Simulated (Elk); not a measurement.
# SrFeO3: moments or none, part 2 of 2

Aim: find out whether SrFeO3 carries moments when they start parallel, and what they gain.

Elk 11.2.3 (patched build); PBE with U = 4.50 eV on Fe d; all-electron APW+lo, Dirac cores, scalar-relativistic bands.

So far. Step 2 (Order 1, typed as ferro +): After 26 cycles the largest moment stands at 3.71 μB.

**3. Run 2 (no spin polarisation)**

This run holds no moments, which gives a state to set the others against.

File elk.in:

```
tasks
  0

xctype
  20

rgkmax
  7.0

nempty
  12

swidth
  0.001837

epsengy
  1e-05

maxscl
  100

lmaxi
  3

lmaxo
  10

lmaxapw
  10

sppath
  './'

avec
  7.23540945153 0.00000000000 0.00000000000
  0.00000000000 7.23540945153 0.00000000000
  0.00000000000 0.00000000000 7.23540945153

atoms
  3
  'Sr.in'
  1
  0.0000000000 0.0000000000 0.0000000000   0.000000 0.000000 0.000000
  'Fe.in'
  1
  0.5000000000 0.5000000000 0.5000000000   0.000000 0.000000 0.000000
  'O.in'
  3
  0.0000000000 0.5000000000 0.5000000000   0.000000 0.000000 0.000000
  0.5000000000 0.0000000000 0.5000000000   0.000000 0.000000 0.000000
  0.5000000000 0.5000000000 0.0000000000   0.000000 0.000000 0.000000

ngridk
  6 6 6

dft+u
  1 1
  2 2 0.165372 0.000000
```

On the command line:

```
> OMP_NUM_THREADS=2 elk
```

Numbers of over 12 decimals in the logs are rounded to 6 here.

What it wrote:

```text
┌─────────────────────────┐
│ Elk code version 11.2.3 │
└─────────────────────────┘

All units are atomic (Hartree, Bohr, etc.)

┌─────────────────────────────────────────────────┐
│ Ground-state run starting from atomic densities │
└─────────────────────────────────────────────────┘

Lattice vectors :
   7.235409452       0.000000000       0.000000000
   0.000000000       7.235409452       0.000000000
   0.000000000       0.000000000       7.235409452

Species : 1 (Sr)
 parameters loaded from : Sr.in
 name : strontium
 nuclear charge    :   -38.00000000
 electronic charge :    38.00000000
 atomic mass :    159721.4892
 muffin-tin radius :    2.600000000
 number of radial points in muffin-tin :   1193
 inner part over the whole radius :   0.9909106339E-02
 number on inner part of muffin-tin    :    847
 approximate nuclear radius :   0.8067967193E-04
 number of mesh points to nuclear radius :    415
 atomic positions (lattice), magnetic fields (Cartesian) :
  1 :   0.00000000  0.00000000  0.00000000    0.00000000  0.00000000  0.00000000

Species : 2 (Fe)
 parameters loaded from : Fe.in
 name : iron
 nuclear charge    :   -26.00000000
 electronic charge :    26.00000000
 atomic mass :    101799.2075
 muffin-tin radius :    2.038688415
 number of radial points in muffin-tin :    993
 inner part over the whole radius :   0.9910363824E-02
 number on inner part of muffin-tin    :    697
 approximate nuclear radius :   0.7160107270E-04
 number of mesh points to nuclear radius :    335
 atomic positions (lattice), magnetic fields (Cartesian) :
  1 :   0.50000000  0.50000000  0.50000000    0.00000000  0.00000000  0.00000000

Species : 3 (O)
 parameters loaded from : O.in
 name : oxygen
 nuclear charge    :   -8.000000000
 electronic charge :    8.000000000
 atomic mass :    29165.12205
 muffin-tin radius :    1.529016311
 number of radial points in muffin-tin :    593
 inner part over the whole radius :   0.9975473927E-02
 number on inner part of muffin-tin    :    406
 approximate nuclear radius :   0.5115538663E-04
 number of mesh points to nuclear radius :    175
 atomic positions (lattice), magnetic fields (Cartesian) :
  1 :   0.00000000  0.50000000  0.50000000    0.00000000  0.00000000  0.00000000
  2 :   0.50000000  0.00000000  0.50000000    0.00000000  0.00000000  0.00000000
  3 :   0.50000000  0.50000000  0.00000000    0.00000000  0.00000000  0.00000000

Total number of atoms per unit cell :    5
Total muffin-tin volume :    154.0357206
 ratio of muffin-tin to unit cell volume :   0.4066606083

Spin treatment :
 spin-unpolarised

Number of Bravais lattice symmetries :   48
Number of crystal symmetries         :   48
Crystal has inversion symmetry
Real symmetric eigensolver will be used

k-point grid :      6     6     6
k-point offset :    0.000000000       0.000000000       0.000000000
k-point set is reduced with full crystal symmetry group
Total number of k-points :       20

Muffin-tin radius times maximum |G+k| :    7.000000000
 using average radius
Maximum |G+k| for APW functions       :    3.793734710
Maximum (1/2)|G+k|²                   :    7.196211524
Maximum |G| for potential and density :    12.00000000
Constant for pseudocharge density :    8
 order of it for each species :   15  15  15
 order of it for pair densities of each species (exact exchange by exxq0 0: 19) :   15  12   5
Radial integration step length :    1

G-vector grid sizes :     28    28    28
Number of G-vectors :    11067

Maximum angular momentum used for
 APW functions            :   10
 outer part of muffin-tin :   10
 inner part of muffin-tin :    3

Number of empty states         :     60
Total number of valence states :     83
Total number of core states    :     44

Third-order local-orbitals added for an l without core states : T
Total number of local-orbitals :     55

Exchange-correlation functional :     20     0     0
 Perdew-Burke-Ernzerhof, Phys. Rev. Lett. 77, 3865 (1996)
 gradient requirement :    1
 generalised gradient approximation (GGA)

DFT+U calculation
 fully localised limit (FLL)
 see Phys. Rev. B 52, R5467 (1995)
 species : 2 (Fe), l = 2, U =   0.16537200, J =   0.00000000

Smearing type :    3
 Fermi-Dirac
Smearing width :   0.1837000000E-02
Effective electronic temperature (K) :    580.0787206

Mixing type :    3
 Broyden mixing, J. Phys. A: Math. Gen. 17, L317 (1984)

Kohn-Sham potential initialised from atomic data

┌──────────────────────────────┐
│ Self-consistent loop started │
└──────────────────────────────┘

┌─────────────────┐
│ Loop number : 1 │
└─────────────────┘

Energies :
 Fermi                       :     0.164853
 sum of occupied eigenvalues :     -2727.7339294381
 electron kinetic            :      4784.7063654216
 core electron kinetic       :      4553.7214626670
 Coulomb                     :     -9277.1718300227
 Coulomb potential           :     -7275.2814131722
 nuclear-nuclear             :     -659.97597515106
 electron-nuclear            :     -9974.7876816011
 Hartree                     :      1357.5918267294
 Madelung                    :     -5639.5311234366
 xc potential                :     -237.15888168757
 exchange                    :     -182.65304981919
 correlation                 :     -3.917401
 DFT+U                       :     0.201160
 electron entropic           :    -0.20024216106871E-02
 total energy                :     -4678.8367579973

Density of states at Fermi energy :    182.4166411
 (states/Hartree/unit cell)

Estimated indirect band gap :   0.2159068544E-02
 from k-point 10 to k-point 7
Estimated direct band gap   :   0.2264324745E-02
 at k-point 7

Charges :
 core                        :    44.00000000
 valence                     :    44.00000000
 interstitial                :    6.991923084
 muffin-tins (core leakage)
  species : 1 (Sr)
   atom 1                    :    35.92300366     (  0.2927481957E-04)
  species : 2 (Fe)
   atom 1                    :    22.91754100     ( -0.2164175381E-06)
  species : 3 (O)
   atom 1                    :    7.389177417     ( -0.9383360311E-08)
   atom 2                    :    7.389177417     ( -0.9383360311E-08)
   atom 3                    :    7.389177417     ( -0.9383360311E-08)
 total in muffin-tins        :    81.00807692
 total calculated charge     :    87.99997414
 total charge                :    88.00000000
 error                       :   0.2586068186E-04

[... earlier loops left out ...]

┌──────────────────┐
│ Loop number : 30 │
└──────────────────┘

Energies :
 Fermi                       :     0.239621
 sum of occupied eigenvalues :     -2717.2385220677
 electron kinetic            :      4790.5148206898
 core electron kinetic       :      4553.0119894435
 Coulomb                     :     -9282.3676431644
 Coulomb potential           :     -7265.0892654836
 nuclear-nuclear             :     -659.97597515106
 electron-nuclear            :     -9995.2028037973
 Hartree                     :      1372.8111357839
 Madelung                    :     -5649.8230104226
 xc potential                :     -242.66407727394
 exchange                    :     -182.85108466238
 correlation                 :     -3.939318
 DFT+U                       :     0.303720
 electron entropic           :    -0.29358064313125E-02
 total energy                :     -4678.3424407961

Density of states at Fermi energy :    271.6879735
 (states/Hartree/unit cell)

Estimated indirect band gap :   0.8986219414E-03
 from k-point 6 to k-point 17
Estimated direct band gap   :   0.3909235901E-02
 at k-point 9

Charges :
 core                        :    44.00000000
 valence                     :    44.00000000
 interstitial                :    7.130017723
 muffin-tins (core leakage)
  species : 1 (Sr)
   atom 1                    :    36.02226144     (  0.2838723528E-04)
  species : 2 (Fe)
   atom 1                    :    24.12111201     ( -0.2164205473E-06)
  species : 3 (O)
   atom 1                    :    6.908869607     ( -0.3209467359E-08)
   atom 2                    :    6.908869607     ( -0.3209467359E-08)
   atom 3                    :    6.908869607     ( -0.3209467359E-08)
 total in muffin-tins        :    80.86998228
 total calculated charge     :    87.99997328
 total charge                :    88.00000000
 error                       :   0.2672193766E-04

┌──────────────────────────────┐
│ Self-consistent loop stopped │
└──────────────────────────────┘

Wrote STATE.OUT
```

Wall time 3.8 min (2 threads of Intel Xeon Platinum 8375C at 2.90GHz (Ice Lake), shared host); peak memory 0.4 GiB; 7.4 min of CPU time.

Numbers from this step:

```
density of states at the Fermi level : 9.984 states/eV/cell
final state                          : non-magnetic (no spin polarisation)
```

It lies 2653 meV a seeded atom over the first start.

**4. Ranking**

These are free energies at a smearing of 0.05 eV, so its entropy term is in the differences. They are divided by the number of seeded atoms, so that cells of unlike size compare.

Orders:

| start | final state | typed order kept | energy over the lowest (meV a seeded atom) | largest sphere moment (μB) | net moment (μB a primitive cell) | DOS at the Fermi level (states/eV a primitive cell) | mesh matched | CPU time (s) |
| --- | --- | --- | --- | --- | --- | --- | --- | --- |
| ferro + | ferromagnetic | yes | 0 | 3.709 | 4.079 | 0.4954 | yes | 2763 |
| no spin polarisation | non-magnetic | - | 2653 | 0 | 0 | 9.984 | yes | 445.2 |

**5. What came out**

```json
{
 "lower run": "with moments",
 "largest site moment": "3.71 μB",
 "run without spin seeds, over the lowest": "2653 meV a seeded atom"
}
```

What this shows: The crystal holds moments, up to 3.71 μB, and gains 2653 meV a seeded atom by them. Under a U a spinless open shell is left with part-filled orbitals, which the U penalises, so its energy is no clean measure of what the moments gain. No antiferromagnetic order was tried, so the session says nothing on how the moments order. Computed site moments are spin alone, inside the muffin-tin sphere; measured ones also hold the orbital part and what lies outside the sphere, and fluctuations can lower them. Under a U a part-filled d shell can order its orbitals; no such lower state was searched for, and the cell's symmetry can forbid it.

Comparison with the measured values:

```
        quantity  measured  PBE with U = 4.50 eV on Fe d
moment (Fe) (μB)      2.96                3.71 (+25.3 %)
```

Measured values from arxiv:1207.0921 (2012).

How well it matches: The moment is off by +25.3 %. No cell relaxation is part of this session.

[Logs and program files are shortened in this print: banners, set-up blocks, solver, clock and traceback lines can be left out without a mark of their own.]

[Logs are printed without paths, hosts, clocks, repeated set-up lines and the standing remarks that a program may print on its own settings, such as how far it seeks lower states.]

[Hosts, paths, dates, database ids (printed as entryN), source tags and the programs' standing remarks are cut or masked in the printed files.]

[Where a cell is said to come from a database of computed structures, the database is the Materials Project.]
